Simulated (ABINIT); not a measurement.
# Li3OBr (Pm-3m): a self-consistent loop beyond G0W0, cycle by cycle

How far does self-consistency move the gap of Li3OBr (Pm-3m)?

Main program and level: ABINIT 10.8.3; LDA and many-body steps on it, plane waves.

## (1) Set-up

It takes space group Pm-3m (No. 221, cubic). Conventional cell: a = 3.949 Å, b = 3.949 Å, c = 3.949 Å, α = 90.00°, β = 90.00°, γ = 90.00°. Nearest to Li lie 2 O at 1.97 Å and 8 Li at 2.79 Å and 4 Br at 2.79 Å. Nearest to Br lie 12 Li at 2.79 Å. Nearest to O lie 6 Li at 1.97 Å. Farther neighbours and most contacts between anions are not listed.

The cell and positions are those that the Materials Project relaxed with its own functionals (PBE, PBE+U or r2SCAN), kept fixed.

## (2) Empty states on the mesh, 2×2×2 mesh, 55 bands

This step: ABINIT 10.8.3; DFT, LDA, plane waves, norm-conserving pseudopotentials.

The sums over transitions need many empty states on a uniform mesh; this step solves for them.

Input file run.abi:

```
acell 3*1.0 Angstrom
rprim 
  3.948643000000 0.000000000000 0.000000000000
  0.000000000000 3.948643000000 0.000000000000
  0.000000000000 0.000000000000 3.948643000000
ntypat 3
znucl 3 35 8
natom 5
typat 1 1 1 2 3
xred 
  0.500000000000 0.000000000000 0.000000000000
  0.000000000000 0.000000000000 0.500000000000
  0.000000000000 0.500000000000 0.000000000000
  0.500000000000 0.500000000000 0.500000000000
  0.000000000000 0.000000000000 0.000000000000
pp_dirpath "pseudos"
pseudos "Li.upf, Br.upf, O.upf"
ecut 36
ngkpt 2 2 2
nshiftk 1
shiftk 0 0 0
kptopt 1
chksymbreak 0
iscf -2
irdden 1
istwfk *1
nband 55
nbdbuf 4
tolwfr 1e-09
nstep 60
prtvol 0
indata_prefix "in"
outdata_prefix "out"
tmpdata_prefix "tmp"
```

Command:

```console
> OMP_NUM_THREADS=1 mpirun -n 4 abinit run.abi > log
```

Numbers of over 12 decimals in the logs are rounded to 6 here.

The program printed:

```text
.Version 10.8.3 of ABINIT. v10.8.2 released Aug 2026.

 Symmetries : space group Pm -3 m (#221); Bravais cP (primitive cubic)
[... echo of the input left out ...]
== DATASET  1 ==================================================================
-   mpi_nproc: 4, omp_nthreads: 1 (-1 if OMP is not activated)

--- !DatasetInfo
iteration_state: {dtset: 1, }
dimensions: {natom: 5, nkpt: 4, mband: 55, nsppol: 1, nspinor: 1, nspden: 1, mpw: 4337, }
cutoff_energies: {ecut:  36.0, pawecutdg:  -1.0, }
[...]
0.91580    1.09176    1.09176    1.18301    1.18301    1.18301    1.35050    1.35050
   1.37205    1.37205    1.37205    1.38767    1.38767    1.38767    1.40835    1.40835
   1.40835    1.41254    1.53860    1.53860    1.53860    1.57267    1.57267
 prteigrs : prtvol=0 or 1, do not print more k-points.

== END DATASET(S) ==============================================================
================================================================================

 -outvars: echo values of variables after computation  --------
            nband          55
             nkpt           4
          spgroup         221
 [... the other variables as echoed above ...]

 Calculation completed.
```

It took 9.1 s on 4 MPI ranks of Arm Neoverse V2, shared host; peak memory 0.29 GiB; 36 s of CPU time.

Numbers from this step:

```
gap                                                           : 4.253 eV
k of the valence top                                          : 0.5, 0.5, 0
k of the conduction bottom                                    : 0.5, 0.5, 0
least direct gap                                              : 4.253 eV
k points computed                                             : 4
lowest point of the top converged band, above the valence top : 38.16 eV
```

On this mesh the gap is 4.253 eV.

The density comes from a self-consistent run that is not shown.

## (3) Screening, 2×2×2 mesh, 51 bands, screening to 106.1 eV

The RPA dielectric matrix is built and inverted for each q.

This step: RPA screening on LDA, plane waves, norm-conserving pseudopotentials.

run.abi: that of step 2 with these lines changed.

```diff
@@ -23,10 +23,11 @@
 chksymbreak 0
-iscf -2
-irdden 1
 istwfk *1
-nband 55
-nbdbuf 4
-tolwfr 1e-09
-nstep 60
-prtvol 0
+occopt 1
+irdwfk 1
+optdriver 3
+nband 51
+ecuteps 3.9
+inclvkb 2
+awtr 1
+symchi 1
 indata_prefix "in"
```

The program printed:

```text
.Version 10.8.3 of ABINIT. v10.8.2 released Aug 2026.

 Symmetries : space group Pm -3 m (#221); Bravais cP (primitive cubic)
[... echo of the input left out ...]
== DATASET  1 ==================================================================
-   mpi_nproc: 4, omp_nthreads: 1 (-1 if OMP is not activated)

--- !DatasetInfo
iteration_state: {dtset: 1, }
dimensions: {natom: 5, nkpt: 4, mband: 51, nsppol: 1, nspinor: 1, nspden: 1, mpw: 4337, }
cutoff_energies: {ecut:  36.0, pawecutdg:  -1.0, }
electrons: {nelect:   2.20000000E+01, charge:   0.00000000E+00, occopt:   1.00000000E+00, tsmear:   1.00000000E-02, }

 SCREENING: Calculation of the susceptibility and dielectric matrices

 Based on a program developped by R.W. Godby, V. Olevano, G. Onida, and L. Reining.
 Incorporated in ABINIT by V. Olevano, G.-M. Rignanese, and M. Torrent.
.Using double precision arithmetic ; gwpc =  8

[... cell and pseudopotentials left out ...]
--------------------------------------------------------------------------------

 ==== K-mesh for the wavefunctions ====
 Number of points in the irreducible wedge :     4
[... list of points left out ...]
 Together with 48 symmetry operations and time-reversal symmetry
 yields     8 points in the full Brillouin Zone.

 ==== Q-mesh for the screening function ====
 Number of points in the irreducible wedge :     4
[... list of points left out ...]
 Together with 48 symmetry operations and time-reversal symmetry
 yields     8 points in the full Brillouin Zone.

 setmesh: FFT mesh size selected  =    27x   27x   27
          total number of points  =        19683

 vcoul_init : cutoff-mode = AUXILIARY_FUNCTION
 q-points for optical limit:   1
     1)      0.000010    0.000020    0.000030

- screening: taking advantage of time-reversal symmetry
- Maximum band index for partially occupied states nbvw = 11
- Remaining bands to be divided among processors   nbcw = 40
- Number of bands treated by each node ~10

 Number of electrons calculated from density =   22.0000; Expected =   22.0000
 average of density, n =  0.052952
 r_s =    1.6520
 omega_plasma =   22.1971 [eV]

 calculating chi0 at frequencies [eV] :
  1    0.000000E+00    0.000000E+00
  2    0.000000E+00    2.219713E+01

--------------------------------------------------------------------------------
  q-point number  1        q = ( 0.000000, 0.000000, 0.000000) [r.l.u.]
--------------------------------------------------------------------------------
[... chi0 elements left out ...]
 For q-point:  0.000010 0.000020 0.000030
  dielectric constant =   4.4842
  dielectric constant without local fields =   5.0338

  Average fulfillment of the sum rule on Im[epsilon] for q-point    1 :     49.18  [%]
[... wings left out ...]
  q-point number  2        q = ( 0.500000, 0.000000, 0.000000) [r.l.u.]
--------------------------------------------------------------------------------
[... chi0 elements left out ...]
  Average fulfillment of the sum rule on Im[epsilon] for q-point    2 :     59.77  [%]

 [... 2 further q-points ...]
```

Wall time 3.8 s (4 MPI ranks); peak memory 0.53 GiB.

This step gave:

* ε∞ with local fields, on this mesh, along the program's q direction: 4.484
* the same without local fields: 5.034
* plasma frequency: 22.20 eV
* plane waves in the screening matrix: 171

Local fields lower ε∞ by 11 %. On a Γ-centred mesh this coarse the value itself is usually too large, while a short band sum pulls it down.

## (4) G0W0

The self-energy is evaluated for the states that the input lists, and the levels follow from it, in one-shot runs by the linearised quasiparticle equation.

This step: G0W0 on LDA, plane waves, norm-conserving pseudopotentials.

run.abi: that of step 3 with these lines changed.

```diff
@@ -26,8 +26,17 @@
 irdwfk 1
-optdriver 3
+optdriver 4
 nband 51
+gwcalctyp 0
+ecutsigx 36
+symsigma 1
+nkptgw 2
+kptgw 
+  0.5000000000 0.5000000000 0.0000000000
+  0.0000000000 0.0000000000 0.0000000000
+bdgw 
+  10 13
+  9 14
 ecuteps 3.9
-inclvkb 2
-awtr 1
-symchi 1
+irdscr 1
+ppmodel 1
 indata_prefix "in"
```

The program printed:

```text
.Version 10.8.3 of ABINIT. v10.8.2 released Aug 2026.

 Symmetries : space group Pm -3 m (#221); Bravais cP (primitive cubic)
[... echo of the input left out ...]
== DATASET  1 ==================================================================
-   mpi_nproc: 4, omp_nthreads: 1 (-1 if OMP is not activated)

--- !DatasetInfo
iteration_state: {dtset: 1, }
dimensions: {natom: 5, nkpt: 4, mband: 51, nsppol: 1, nspinor: 1, nspden: 1, mpw: 4337, }
cutoff_energies: {ecut:  36.0, pawecutdg:  -1.0, }
electrons: {nelect:   2.20000000E+01, charge:   0.00000000E+00, occopt:   1.00000000E+00, tsmear:   1.00000000E-02, }

 SIGMA: Calculation of the GW corrections

 Based on a program developped by R.W. Godby, V. Olevano, G. Onida, and L. Reining.
 Incorporated in ABINIT by V. Olevano, G.-M. Rignanese, and M. Torrent.
.Using double precision arithmetic ; gwpc =  8

[... cell and pseudopotentials left out ...]
--------------------------------------------------------------------------------

 ==== K-mesh for the wavefunctions ====
 Number of points in the irreducible wedge :     4
[... list of points left out ...]
 Together with 48 symmetry operations and time-reversal symmetry
 yields     8 points in the full Brillouin Zone.

 ==== Q-mesh for screening function ====
 Number of points in the irreducible wedge :     4
[... list of points left out ...]
 Together with 48 symmetry operations and time-reversal symmetry
 yields     8 points in the full Brillouin Zone.

 vcoul_init : cutoff-mode = AUXILIARY_FUNCTION
 q-points for optical limit:   1
     1)      0.000010    0.000020    0.000030
 setmesh: FFT mesh size selected  =    45x   45x   45
          total number of points  =        91125

 Number of electrons calculated from density =   22.0000; Expected =   22.0000
 average of density, n =  0.052952
 r_s =    1.6520
 omega_plasma =   22.1971 [eV]

 === KS Band Gaps ===
  >>>> For spin  1
   Minimum direct gap =   4.2527 [eV], located at k-point      :   0.5000  0.5000  0.0000
   Fundamental gap    =   4.2527 [eV], Top of valence bands at :   0.5000  0.5000  0.0000
                                       Bottom of conduction at :   0.5000  0.5000  0.0000
 SIGMA fundamental parameters:
 PLASMON POLE MODEL  1
 number of plane-waves for SigmaX                 4337
 number of plane-waves for SigmaC and W            171
 number of plane-waves for wavefunctions          4337
 number of bands                                    51
 number of independent spin polarizations            1
 number of spinorial components                      1
 number of k-points in IBZ                           4
 number of q-points in IBZ                           4
 number of symmetry operations                      48
 number of k-points in BZ                            8
 number of q-points in BZ                            8
 number of frequencies for dSigma/dE                 9
 frequency step for dSigma/dE [eV]                0.25
 number of omega for Sigma on real axis              0
 max omega for Sigma on real axis  [eV]           0.00
 zcut for avoiding poles [eV]                     0.10

 EPSILON^-1 parameters (SCR file):
 dimension of the eps^-1 matrix on file            171
 dimension of the eps^-1 matrix used               171
 number of plane-waves for wavefunctions          4337
 number of bands                                    51
 number of q-points in IBZ                           4
 number of frequencies                               2
 number of real frequencies                          1
 number of imag frequencies                          1

 matrix elements of self-energy operator (all in [eV])

 Perturbative Calculation

--- !SelfEnergy_ee
iteration_state: {dtset: 1, }
kpoint     : [   0.500,    0.500,    0.000, ]
spin       : 1
KS_gap     :    4.253
QP_gap     :    5.976
Delta_QP_KS:    1.723
data: !SigmaeeData |
     Band     E0 <VxcDFT>   SigX SigC(E0)      Z dSigC/dE  Sig(E)    E-E0       E
       10   1.879 -17.936 -22.847   4.387   0.771  -0.297 -18.340  -0.404   1.475
       11   1.879 -17.936 -22.847   4.387   0.771  -0.297 -18.340  -0.404   1.475
       12   6.132  -8.594  -3.577  -3.444   0.838  -0.193  -7.275   1.319   7.451
       13   7.831 -10.111  -5.108  -3.370   0.833  -0.201  -8.751   1.359   9.190

--- !SelfEnergy_ee
iteration_state: {dtset: 1, }
kpoint     : [   0.000,    0.000,    0.000, ]
spin       : 1
KS_gap     :    4.876
QP_gap     :    6.631
Delta_QP_KS:    1.755
data: !SigmaeeData |
     Band     E0 <VxcDFT>   SigX SigC(E0)      Z dSigC/dE  Sig(E)    E-E0       E
        9   1.464 -16.850 -21.555   4.109   0.776  -0.288 -17.313  -0.463   1.002
       10   1.464 -16.850 -21.555   4.109   0.776  -0.288 -17.313  -0.463   1.002
       11   1.464 -16.850 -21.555   4.109   0.776  -0.288 -17.313  -0.463   1.002
       12   6.340 -10.237  -5.215  -3.468   0.831  -0.203  -8.945   1.292   7.633
       13   8.012  -8.680  -3.736  -3.478   0.836  -0.197  -7.455   1.226   9.238
       14   8.012  -8.680  -3.736  -3.478   0.836  -0.197  -7.455   1.226   9.238

== END DATASET(S) ==============================================================
================================================================================

 -outvars: echo values of variables after computation  --------
           etotal      0.0000000000E+00
            nband          51
             nkpt           4
          spgroup         221
 [... the other variables as echoed above ...]

 Calculation completed.
```

Wall time 3.4 s (4 MPI ranks); peak memory 0.56 GiB; 13 s of CPU time.

This step gave:

```yaml
g0w0_gap_on_the_points_computed: 5.976 eV
starting_gap_on_the_mesh: 4.253 eV
k_of_the_valence_top: 0.5, 0.5, 0
k_of_the_conduction_bottom: 0.5, 0.5, 0
z_at_the_valence_top: 0.771
z_at_the_conduction_bottom: 0.838
least_direct_g0w0_gap_on_the_computed_points: 5.976 eV
```

The gap on the mesh goes from 4.25 eV to 5.98 eV, a correction of +1.72 eV.

## (5) evGW0, cycle 1

This step: evGW0 on LDA, plane waves, norm-conserving pseudopotentials.

run.abi: that of step 4 with these lines changed.

```diff
@@ -28,12 +28,16 @@
 nband 51
-gwcalctyp 0
+gwcalctyp 10
 ecutsigx 36
 symsigma 1
-nkptgw 2
+nkptgw 4
 kptgw 
+  0.0000000000 0.0000000000 0.0000000000
+  0.5000000000 0.0000000000 0.0000000000
   0.5000000000 0.5000000000 0.0000000000
-  0.0000000000 0.0000000000 0.0000000000
+  0.5000000000 0.5000000000 0.5000000000
 bdgw 
-  10 13
-  9 14
+  6 20
+  6 20
+  6 20
+  6 20
 ecuteps 3.9
```

The program printed:

```text
.Version 10.8.3 of ABINIT. v10.8.2 released Aug 2026.

 Symmetries : space group Pm -3 m (#221); Bravais cP (primitive cubic)
[... echo of the input left out ...]
== DATASET  1 ==================================================================
-   mpi_nproc: 4, omp_nthreads: 1 (-1 if OMP is not activated)

--- !DatasetInfo
iteration_state: {dtset: 1, }
dimensions: {natom: 5, nkpt: 4, mband: 51, nsppol: 1, nspinor: 1, nspden: 1, mpw: 4337, }
cutoff_energies: {ecut:  36.0, pawecutdg:  -1.0, }
electrons: {nelect:   2.20000000E+01, charge:   0.00000000E+00, occopt:   1.00000000E+00, tsmear:   1.00000000E-02, }

 SIGMA: Calculation of the GW corrections

 Based on a program developped by R.W. Godby, V. Olevano, G. Onida, and L. Reining.
 Incorporated in ABINIT by V. Olevano, G.-M. Rignanese, and M. Torrent.
.Using double precision arithmetic ; gwpc =  8

[... cell and pseudopotentials left out ...]
--------------------------------------------------------------------------------

 ==== K-mesh for the wavefunctions ====
 Number of points in the irreducible wedge :     4
[... list of points left out ...]
 Together with 48 symmetry operations and time-reversal symmetry
 yields     8 points in the full Brillouin Zone.

 ==== Q-mesh for screening function ====
 Number of points in the irreducible wedge :     4
[... list of points left out ...]
 Together with 48 symmetry operations and time-reversal symmetry
 yields     8 points in the full Brillouin Zone.

 vcoul_init : cutoff-mode = AUXILIARY_FUNCTION
 q-points for optical limit:   1
     1)      0.000010    0.000020    0.000030
 setmesh: FFT mesh size selected  =    45x   45x   45
          total number of points  =        91125

 Number of electrons calculated from density =   22.0000; Expected =   22.0000
[...]
--- !SelfEnergy_ee
iteration_state: {dtset: 1, }
kpoint     : [   0.500,    0.500,    0.000, ]
spin       : 1
KS_gap     :    4.253
QP_gap     :    5.976
Delta_QP_KS:    1.723
data: !SigmaeeData |
     Band     E_DFT   <VxcDFT>   E(N-1)  <Hhartree>   SigX  SigC[E(N-1)]    Z     dSigC/dE  Sig[E(N)]  DeltaE  E(N)_pert E(N)_diago
[...]
--- !SelfEnergy_ee
iteration_state: {dtset: 1, }
kpoint     : [   0.500,    0.500,    0.500, ]
spin       : 1
KS_gap     :    8.951
QP_gap     :   11.080
Delta_QP_KS:    2.129
data: !SigmaeeData |
     Band     E_DFT   <VxcDFT>   E(N-1)  <Hhartree>   SigX  SigC[E(N-1)]    Z     dSigC/dE  Sig[E(N)]  DeltaE  E(N)_pert E(N)_diago
[...]
19    17.440   -10.994    17.440    28.434    -4.720    -3.996     0.822    -0.217    -9.122     1.872    19.312    19.718
       20    17.440   -10.994    17.440    28.434    -4.720    -3.996     0.822    -0.217    -9.122     1.872    19.312    19.718

 New Fermi energy :        1.664814E-01 Ha ,    4.530189E+00 eV

 === QP Band Gaps ===
  >>>> For spin  1
   Minimum direct gap =   6.3498 [eV], located at k-point      :   0.5000  0.5000  0.0000
   Fundamental gap    =   6.3498 [eV], Top of valence bands at :   0.5000  0.5000  0.0000
                                       Bottom of conduction at :   0.5000  0.5000  0.0000

 writing QP data on file : out_QPS

 Convergence of QP corrections
 >>>>> For spin  1 <<<<<
.  kptgw no:  1; Maximum DeltaE = (   1.292  -0.000) for band index: 12
.  kptgw no:  2; Maximum DeltaE = (  -0.506  -0.000) for band index:  9
.  kptgw no:  3; Maximum DeltaE = (   1.463  -0.000) for band index: 15
.  kptgw no:  4; Maximum DeltaE = (   1.599   0.000) for band index: 14

== END DATASET(S) ==============================================================
================================================================================

 -outvars: echo values of variables after computation  --------
           etotal      0.0000000000E+00
            nband          51
             nkpt           4
          spgroup         221
 [... the other variables as echoed above ...]

 Calculation completed.
```

Wall time 9.7 s (4 MPI ranks); peak memory 0.89 GiB.

Numbers from this step:

```yaml
quasiparticle_gap_on_the_mesh: 6.35 eV
gap_of_the_density_functional_on_the_mesh: 4.253 eV
k_of_the_valence_top: 0.5, 0.5, 0
k_of_the_conduction_bottom: 0.5, 0.5, 0
z_at_the_valence_top: 0.771
z_at_the_conduction_bottom: 0.838
least_direct_quasiparticle_gap_on_the_computed_points: 6.35 eV
```

Against G0W0 in ABINIT (2×2×2 mesh, 51 bands, screening to 106.1 eV, Godby-Needs plasmon pole), the gap moves by +0.374 eV. This first cycle still uses the starting levels; it takes the full correction, at all points of the mesh, and its linearised value is 5.976 eV.

## (6) evGW0, cycle 2

The corrected levels of the last cycle go back in.

run.abi: that of step 5 with these lines changed.

```diff
@@ -45,2 +45,3 @@
 ppmodel 1
+irdqps 1
 indata_prefix "in"
```

The program printed:

```text
.Version 10.8.3 of ABINIT. v10.8.2 released Aug 2026.

 Symmetries : space group Pm -3 m (#221); Bravais cP (primitive cubic)
[... echo of the input left out ...]
== DATASET  1 ==================================================================
-   mpi_nproc: 4, omp_nthreads: 1 (-1 if OMP is not activated)

--- !DatasetInfo
iteration_state: {dtset: 1, }
dimensions: {natom: 5, nkpt: 4, mband: 51, nsppol: 1, nspinor: 1, nspden: 1, mpw: 4337, }
cutoff_energies: {ecut:  36.0, pawecutdg:  -1.0, }
[...]
.  kptgw no:  2; Maximum DeltaE = (   0.042  -0.000) for band index:  9
.  kptgw no:  3; Maximum DeltaE = (  -0.069   0.000) for band index: 15
.  kptgw no:  4; Maximum DeltaE = (  -0.084   0.000) for band index: 15

== END DATASET(S) ==============================================================
================================================================================

 -outvars: echo values of variables after computation  --------
           etotal      0.0000000000E+00
            nband          51
             nkpt           4
          spgroup         221
 [... the other variables as echoed above ...]

 Calculation completed.
```

It took 9.5 s on 4 MPI ranks; peak memory 0.96 GiB.

Numbers from this step:

```yaml
quasiparticle_gap_on_the_mesh: 6.263 eV
gap_of_the_density_functional_on_the_mesh: 4.253 eV
k_of_the_valence_top: 0.5, 0.5, 0
k_of_the_conduction_bottom: 0.5, 0.5, 0
least_direct_quasiparticle_gap_on_the_computed_points: 6.263 eV
```

Against the cycle before, the gap moves by −0.087 eV.

(Continued in part 2 of 3.)

[Paths, hosts, dates, memory and timing lines, banners, echoed tables and standing remarks are left out of the program output.]

[Logs are printed without paths, hosts, clocks, repeated set-up lines and the standing remarks that a program may print on its own settings, such as how far it seeks lower states.]

[Runs of the session that timed out or met a known fault of the program may be left out.]

[Hosts, paths, dates, database ids (printed as entryN), source tags and the programs' standing remarks are cut or masked in the printed files.]

[G0W0 gaps are taken among the corrected bands and points alone; a level outside them can change the order at an edge.]

[Where the unnamed code stands beside ABINIT at settings called matched, ABINIT's density can come from a denser mesh and the files from another edition; pairs whose starting gaps differed by over 0.03 eV were left out, so agreement reads better than it is.]
